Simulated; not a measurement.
## Optical response of Li2SiPbS4

Aim: the dielectric function of Li2SiPbS4, and the optical constants that follow from it.

Method: DFT, PBE, plane-wave PAW, default files, scalar-relativistic, independent-particle optical response without local fields.

## (1) Starting point

Symmetry: I-42m, No. 121, tetragonal system. Conventional cell: a = 6.462 Å, b = 6.462 Å, c = 7.733 Å, α = 90.00°, β = 90.00°, γ = 90.00°. Nearest to Pb lie 8 S at 3.07 to 3.18 Å. Nearest to S lie 1 Si at 2.13 Å and 2 Li at 2.46 Å and 2 Pb at 3.07 to 3.18 Å. Nearest to Si lie 4 S at 2.13 Å. Li has 4 S at 2.46 Å nearest. Farther neighbours and most contacts between anions are not listed.

## (2) Ground state and bands

First the ground state: is it a metal or has it a gap?

This step: DFT, PBE, plane-wave PAW, default files, scalar-relativistic, ground state.

input.yaml reads:

```yaml
crystal:
  lattice:
    - [-3.2309, 3.2309, 3.86665]
    - [3.2309, -3.2309, 3.86665]
    - [3.2309, 3.2309, -3.86665]
  atoms:
    - { symbol: Pb, position: [0.5, 0.5, 0.0] }
    - { symbol: S, position: [0.03401, 0.65219, 0.0] }
    - { symbol: S, position: [0.96599, 0.96599, 0.61818] }
    - { symbol: S, position: [0.65219, 0.03401, 0.0] }
    - { symbol: S, position: [0.34781, 0.34781, 0.38182] }
    - { symbol: Si, position: [0.0, 0.0, 0.0] }
    - { symbol: Li, position: [0.25, 0.75, 0.5] }
    - { symbol: Li, position: [0.75, 0.25, 0.5] }
kpoints:
  mp_grid: { grid: [5, 5, 5] }
  band_path:
    path:
      - [[0.0, 0.0, 0.0], [0.0, 0.0, 0.5], [-0.34909796, 0.34909796, 0.5], [-0.42454898, 0.42454898, 0.42454898], [0.0, 0.0, 0.0], [0.5, 0.5, -0.5], [0.42454898, 0.57545102, -0.42454898], [0.0, 0.5, 0.0], [0.25, 0.25, 0.25], [0.5, 0.5, -0.34909796], [0.5, 0.5, -0.5]]
      - [[0.0, 0.0, 0.5], [0.25, 0.25, 0.25]]
    npoints: 5
scf:
  occupations: { method: fermi_dirac, width: 0.05 }
  n_extra_bands: 12
hamiltonian:
  xc: pbe
  pseudopotentials: { kind: paw }
output:
  forces: true
  stress: true
  populations: true
  write_bands: true
  write_density: true
  write_potential: true
  elf: true
  volumetric_format: npy
```

Launch:

```console
$ dft run input.yaml --threads 4 --pin off --max-ram 8192MiB --backend cpu --events-out ev --progress --plain --runs-dir out
```

Numbers of over 12 decimals in the logs are rounded to 6 here.

The log of the run:

```text
scf.n_extra_bands = 12 over 24 filled bands (N_el = 48.0): the run solves 36 bands
Engine: dft, aarch64-unknown-linux-gnu
Pseudopotentials: kind: paw
Pseudopotential: Pb, paw, valence charge 14, recommended cutoff 420 eV (normal), Pb.paw
Pseudopotential: S, paw, valence charge 6, recommended cutoff 420 eV (normal), S.paw
Pseudopotential: Si, paw, valence charge 4, recommended cutoff 420 eV (normal), Si.paw
Pseudopotential: Li, paw, valence charge 3, recommended cutoff 420 eV (normal), Li.paw
Functional definition: PBE
  parameter kappa = 0.804
  parameter beta = 0.066725
  exchange = pbe_x(kappa = kappa, mu = beta*pi^2/3)
  correlation = pbe_c(beta = beta)
Crystal: 8 atoms, lattice volume = 161.451 Å³
Basis set: ecut = 420 eV, 3117 PW (Γ), exchange–correlation on 90×90×90 points (8 copies of the dense FFT grid, shifted against one another)
Bands: 36, of which v1, the nominal top of the filled ones, is band 24 counted from 1 (23 counted from 0)
Symmetry: 8 space group operations
Space group: I-42m (ITA 121), of the structure as read, at distance tolerance 5.4e-5 Å
k-points: 18 of 125 (time reversal used)
Non-local potential: Pb, projectors of the file, l = 0: 2, l = 1: 2, l = 2: 2, l = 3: 2
Non-local potential: S, projectors of the file, l = 0: 2, l = 1: 2, l = 2: 2
Non-local potential: Si, projectors of the file, l = 0: 2, l = 1: 2, l = 2: 2
Non-local potential: Li, projectors of the file, l = 0: 3, l = 1: 2, l = 2: 1
PAW form: soft (Blöchl's): semilocal exchange-correlation on the pseudo side does not see the compensation charge
PAW one-centre angular grid: Pb, 590 points (default); XC on 64 Gauss nodes
PAW one-centre angular grid: S, 110 points (default); XC on 64 Gauss nodes
PAW one-centre angular grid: Si, 110 points (default); XC on 64 Gauss nodes
PAW one-centre angular grid: Li, 110 points (default); XC on 64 Gauss nodes
Initial density: superposition of atomic densities (neutral atoms: chi_scale 0, normalization atom), corrected by the library's trained network
Initial wavefunctions: pseudopotential atomic-orbital guess
Functional: x = pbe(κ = 0.804, μ = 0.219515), c = pbe(β = 0.066725)
SCF iter   1: F=—  HF=-16567.461638 eV  |F-HF|=—  |Δ(HF+E_count)|=         —  Δρ=9.50e-4  dr2=1.59e-3  ethr=1.77e-3  ⟨swp⟩=7.4  Hψ=3433  notcnv=0  defer=17
preconditioner: auto → Resta (q_TF=auto, 2.229 Å⁻¹)  ε∞=3.2  [insulator: Δε(μ)=2.438 eV  Ē_g=13.159 eV  σ=0.050 eV  W_gap=1.00  n_scr=26 (ndim 8)  ℏωp=19.4 eV  f_vac=0.005  D(μ)=0.00/eV (n_scr^D=0)  ε∞_Penn≈3.2]
SCF iter   2: F=—  HF=-16567.460426 eV  |F-HF|=—  |Δ(HF+E_count)|=   1.21e-3  Δρ=5.47e-4  dr2=4.59e-4  ethr=3.31e-6  ⟨swp⟩=2.0  Hψ=1201  notcnv=0  defer=52
SCF iter   3: F=—  HF=-16567.460621 eV  |F-HF|=—  |Δ(HF+E_count)|=   1.95e-4  Δρ=3.12e-4  dr2=9.46e-5  ethr=9.57e-7  ⟨swp⟩=2.4  Hψ=789  notcnv=0  defer=52
SCF iter   4: F=—  HF=-16567.460851 eV  |F-HF|=—  |Δ(HF+E_count)|=   2.30e-4  Δρ=6.17e-5  dr2=1.18e-5  ethr=1.97e-7  ⟨swp⟩=2.0  Hψ=960  notcnv=0  defer=52
SCF iter   5: F=—  HF=-16567.460851 eV  |F-HF|=—  |Δ(HF+E_count)|=   2.22e-7  Δρ=2.20e-5  dr2=2.00e-6  ethr=2.45e-8  ⟨swp⟩=2.5  Hψ=910  notcnv=0  defer=52
SCF iter   6: F=—  HF=-16567.460850 eV  |F-HF|=—  |Δ(HF+E_count)|=   3.77e-7  Δρ=6.10e-6  dr2=1.37e-7  ethr=4.17e-9  ⟨swp⟩=2.0  Hψ=760  notcnv=0  defer=52
SCF iter   7: F=-16567.460850 eV  HF=-16567.460850 eV  |F-HF|=5.02e-9  |Δ(HF+E_count)|=   2.88e-8  Δρ=1.23e-6  dr2=7.12e-9  ethr=2.08e-10  ⟨swp⟩=14.4  Hψ=4313  notcnv=0
SCF 1 converged in 7 iterations: F = -16567.460850 eV  dr2 = 7.12e-9
  greatest PAW one-centre occupation: 1.000 electrons in one spin orbital (limit 2), on the Li atom at site 7 (counted from 0), in its partial waves of l = 0
NSCF: frozen V_eff on 57 k-points
SCF converged after 7 iterations
Free energy (F): -16567.460850 eV
Harris-Foulkes:  -16567.460850 eV  (|F-HF|=5.02e-9)
Internal energy: -16567.460850 eV  (E = F + TS)
E sigma→0 (E₀):  -16567.460850 eV
Fermi energy:    6.256197 eV
--- Per-component energies (eV) ---
  E_band       = -264.987837
  E_kinetic    = 803.874673
  E_local      = -2041.172544  (includes V_loc(G=0)·N_el)
  E_nonlocal   = 422.258038
  E_hartree    = 744.398169
  E_xc         = -689.589543
  E_vxc        = -561.185195  (∫ρ·V_xc dr)
  E_paw        = -13358.904120  (= ΣΔE_a)
  E_vpaw       = -377.558777  (= ΣTr[D̂ρ^β])
  E_aug_tail   = 0.000087  (compensation charges beyond the density's cutoff)
  E_ewald      = -2448.325609
  E_smearing   = -0.000000  (= −TS)
  E_closure    = -0.000000  (closes the sum)
  Σ components = -16567.460850   (vs F -16567.460850, Δ=0.00e0)
--- Forces (eV/Å), atoms counted from 1 ---
  atom   1  Pb    -0.00000000     0.00000000     0.00000000
  atom   2  S     -0.12408045     0.12408045    -0.17570305
  atom   3  S     -0.12408045    -0.12408045     0.17570305
  atom   4  S      0.12408045    -0.12408045    -0.17570305
  atom   5  S      0.12408045     0.12408045     0.17570305
  atom   6  Si    -0.00000000     0.00000000     0.00000000
  atom   7  Li    -0.00000000     0.00000000    -0.00000000
  atom   8  Li    -0.00000000     0.00000000     0.00000000
  max |Σ_I F_I| component: 5.56e-17 eV/Å
--- Stress (GPa, compression-positive) ---
        1.461862       0.000000       0.000000
        0.000000       1.461862      -0.000000
       -0.000000      -0.000000       1.901666
  P = ⅓ Tr σ = 1.6085 GPa (16.085 kbar)
--- Band table (eV; the first three rows and the last of 18) ---
  k-point 0: bands = [... 20 lower, 3.7619, 3.9447, 4.3103, 4.3103, 8.3538, 9.8449, 10.1420, 10.1420, ... 8 higher]
  k-point 1: bands = [... 20 lower, 3.8315, 3.8616, 4.2445, 4.2950, 8.3498, 8.9315, 9.5439, 10.0526, ... 8 higher]
  k-point 2: bands = [... 20 lower, 3.8826, 3.9391, 4.4504, 4.5049, 7.9774, 8.7503, 9.2529, 9.5929, ... 8 higher]
  k-point 17: bands = [... 20 lower, 4.1625, 4.6952, 4.8793, 4.9930, 7.5062, 7.9332, 8.6798, 9.0031, ... 8 higher]
--- Löwdin populations: 8 sites ---
  site symbol       q [e]
     0     Pb     13.3989
     1      S      6.5506
     2      S      6.5506
     3      S      6.5506
     4      S      6.5506
     5     Si      3.2915
     6     Li      2.3497
     7     Li      2.3497
  spilling = 0.008499 (of n_electrons = 48.000000)
```

It took 6.6 s on 4 threads of Arm Neoverse V2, shared host; peak memory 0.58 GiB.

In the SCF lines HF is the Harris–Foulkes energy and dr2 the Hartree energy of the density residual, in eV; the loop may stop once dr2 is under the threshold and the program's other checks hold. Hψ counts applications of the Hamiltonian.

Numbers from this step:

| Quantity | Value |
| --- | --- |
| free energy | -16567.4609 eV |
| Fermi energy | 6.256 eV |
| gap by band count | 2.446 eV |
| electrons | 48 |
| symmetry operations | 8 |
| pressure | 1.608 GPa |
| gap on the k-mesh | 2.446 eV |
| volume | 161.5 Å³ |
| gap on the path | 2.303 eV |
| least direct gap on the path | 2.358 eV |

There is a gap, 2.30 eV on the path, so no carriers' term is needed. The cell is left with a pressure of 1.6 GPa and forces up to 0.25 eV/Å, as it stands unrelaxed at this level.

The electronic bands at the labelled points (eV, zero at the Fermi level; v1 is the highest filled band, c1 the lowest empty one):

```
          point     v4     v3     v2     v1    c1    c2    c3    c4
              Γ  -2.49  -2.31  -1.95  -1.95  2.10  3.59  3.89  3.89
0.40 of the way  -2.42  -2.40  -2.01  -1.96  2.09  2.67  3.29  3.80
              X  -2.30  -2.20  -1.90  -1.72  2.02  2.15  2.99  3.42
0.40 of the way  -2.19  -2.11  -1.80  -1.80  2.04  2.28  2.43  3.28
              Y  -2.06  -1.59  -1.41  -1.34  1.30  1.81  2.46  2.61
0.40 of the way  -2.01  -1.56  -1.34  -1.32  1.31  1.74  2.37  2.59
              S  -1.98  -1.54  -1.32  -1.29  1.35  1.66  2.31  2.58
0.40 of the way  -2.46  -2.22  -1.90  -1.48  1.64  1.97  2.70  3.36
              Γ  -2.49  -2.31  -1.95  -1.95  2.10  3.59  3.89  3.89
0.40 of the way  -2.20  -2.20  -1.92  -1.92  2.40  3.03  3.03  3.29
              Z  -1.70  -1.53  -1.53  -1.17  1.65  1.65  2.17  2.18
0.60 of the way  -1.84  -1.53  -1.41  -1.21  1.49  1.65  2.22  2.37
             S1  -1.98  -1.54  -1.32  -1.29  1.35  1.66  2.31  2.58
0.60 of the way  -2.28  -1.93  -1.82  -1.16  1.21  1.82  2.76  3.50
              N  -2.25  -2.10  -1.96  -1.13  1.39  1.75  2.96  3.30
0.40 of the way  -2.45  -2.08  -2.04  -1.37  1.45  1.98  3.11  3.53
              P  -2.34  -2.07  -2.07  -1.86  2.12  2.30  2.30  4.24
0.40 of the way  -2.42  -2.05  -1.82  -1.81  1.74  2.14  2.79  3.62
             Y1  -2.06  -1.59  -1.41  -1.34  1.30  1.81  2.46  2.61
0.40 of the way  -1.91  -1.55  -1.36  -1.26  1.39  1.72  2.27  2.46
              Z  -1.70  -1.53  -1.53  -1.17  1.65  1.65  2.17  2.18
      jump to X  -2.30  -2.20  -1.90  -1.72  2.02  2.15  2.99  3.42
0.40 of the way  -2.31  -2.08  -1.99  -1.80  2.02  2.22  2.83  3.53
              P  -2.34  -2.07  -2.07  -1.86  2.12  2.30  2.30  4.24
```

Valence density in the ac plane of the conventional cell at fractional y = 0.000, with atoms of Pb and Si and Li within 0.2 Å of it. It is the smooth field of the valence electrons, not physical close to the nuclei.

Ten steps, logarithmic in the rise over the least value, from '_' (0.01 × 1e0 e/Å³) to '@' (8.88 × 1e0 e/Å³), each cell a mean:
```
..----::....______________..::----::
------::::..____________....::------
--------::....________....::::------
::::::::::::....--==::....::::::::::
....::::::....--%%@@**....::::::....
..............--%%@@**..............
::........____..==++::______......::
==--::..____________________..::--==
##**==::..__________________..--++##
@@%%++--..__________________::==##@@
@@%%**--..__________________::==##@@
%%##++::..__________________..==**%%
**++--..____________________..::==++
--::....________....________....::--
............__::**##==..__..........
..............--%%@@**..............
....::::::....::**##==....::::::::..
::::::::::::..__....__....::::::::::
--------::....__________..::::------
::----::::..____________....::------
..::--::....______________..::----..
```

ELF in the ac plane of the conventional cell at fractional y = 0.000, with atoms of Pb and Si and Li within 0.2 Å of it. It is the smooth field of the valence electrons, not physical close to the nuclei.

Ten even steps from '0' (0.01) to '9' (0.97), each cell a mean:
```
235421000000113542
356543210002335664
456665410002556664
235665302401566543
123554118940355431
012222018950123210
111110003410001111
332100000000000133
333200000000001343
024310000000002430
014310000000002420
124310000000002331
343100000000001234
321100000100000122
111111006820011111
012443029950234320
124565206831456531
345666300102566653
466654310002455665
246432100001224553
324310000000012432
```

(Continued in part 2 of 2.)

[Logs are printed without paths, hosts, clocks, repeated set-up lines and the standing remarks that a program may print on its own settings, such as how far it seeks lower states.]

[Hosts, paths, dates, database ids (printed as entryN), source tags and the programs' standing remarks are cut or masked in the printed files.]
